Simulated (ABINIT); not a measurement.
Related calculations, starting from AlP (F-43m).

The database entry behind the starting cell differs from later determinations by our own check (0.1 to 0.3 % short, probably kX units), so it need not match the best structure at ambient conditions.

Symmetry: F-43m, No. 216, cubic system. Conventional cell: a = 5.451 Å, b = 5.451 Å, c = 5.451 Å, α = 90.00°, β = 90.00°, γ = 90.00°. Nearest to Al lie 4 P at 2.36 Å. P has 4 Al at 2.36 Å nearest. Farther neighbours are not listed.

```xyz
2
Lattice="0.0000 2.7255 2.7255 2.7255 0.0000 2.7255 2.7255 2.7255 0.0000" Properties=species:S:1:pos:R:3 pbc="T T T"
Al    0.0000    0.0000    0.0000
P     1.3627    1.3627    1.3627
```

The cell and positions come from the Crystallography Open Database and are kept as given unless a step says otherwise.

Binding of the lowest exciton below the direct gap on several meshes. The term is the screened Coulomb energy of one cell of the mesh. Program: ABINIT 10.8.3.

| run | mesh cell's Coulomb term (eV) | binding (eV) |
| --- | --- | --- |
| 12×12×12 | 0.1219 | 0.125 |
| 10×10×10 | 0.1463 | 0.149 |
| 8×8×8 | 0.1829 | 0.185 |
| 4×4×4 | 0.3658 | 0.353 |

Question: Fit the values against the mesh cell's Coulomb term by a straight line and predict the withheld run, 6×6×6 (mesh cell's Coulomb term = 0.2439). How good is the prediction?

Least squares: the means are x = 0.2043 and y = 0.203 eV; Σ(x − x̄)(y − ȳ) = 0.03417 and Σ(x − x̄)² = 0.03669, so the slope is 0.9311.

binding: 0.013 +0.9311 x eV, with an r.m.s. residual of 0.001 eV. It predicts 0.240 eV; the run gave 0.244 eV, a miss of +0.004 eV, 2 % of the range of the series. The prediction is good.

The binding follows the mesh's own term while the mesh is too coarse to resolve the exciton, and levels off only beyond that, so no converged binding can be read from this line.

Limits: not at the basis limit; coarse k mesh.

Wall times in the study that this comes from, which may hold more runs than are used here (ABINIT, PBE, AlP, 2 atoms, cutoff 18 Ha), all on 8 MPI ranks of Arm Neoverse V2, shared host:

| run | k-mesh | bands | empty bands | screening cutoff | wall time |
| --- | --- | --- | --- | --- | --- |
| SCF | 6×6×6 | – | – | – | 2.2 s |
| states at fixed density | 4×4×4 | 103 | – | – | 3 s |
| BSE | 4×4×4 | 5 | 1 | 3 Ha | 2 s |
| states at fixed density | 6×6×6 | 16 | – | – | 2.1 s |
| BSE | 6×6×6 | 5 | 1 | 3 Ha | 5.3 s |
| states at fixed density | 8×8×8 | 16 | – | – | 2.6 s |
| BSE | 8×8×8 | 5 | 1 | 3 Ha | 28 s |
| states at fixed density | 10×10×10 | 16 | – | – | 3.1 s |
| BSE | 10×10×10 | 5 | 1 | 3 Ha | 2.6 min |
| states at fixed density | 12×12×12 | 16 | – | – | 3.8 s |
| BSE | 12×12×12 | 5 | 1 | 3 Ha | 11 min |

Each time is that of one step. Some steps read the files of earlier runs, which need not all be listed here.

[Paths, hosts, dates, memory and timing lines, banners, echoed tables and standing remarks are left out of the program output.]

[Logs are printed without paths, hosts, clocks, repeated set-up lines and the standing remarks that a program may print on its own settings, such as how far it seeks lower states.]

[Runs of the session that timed out or met a known fault of the program may be left out.]

[Hosts, paths, dates, database ids (printed as entryN), source tags and the programs' standing remarks are cut or masked in the printed files.]

[G0W0 gaps are taken among the corrected bands and points alone; a level outside them can change the order at an edge.]

[Where the unnamed code stands beside ABINIT at settings called matched, ABINIT's density can come from a denser mesh and the files from another edition; pairs whose starting gaps differed by over 0.03 eV were left out, so agreement reads better than it is.]
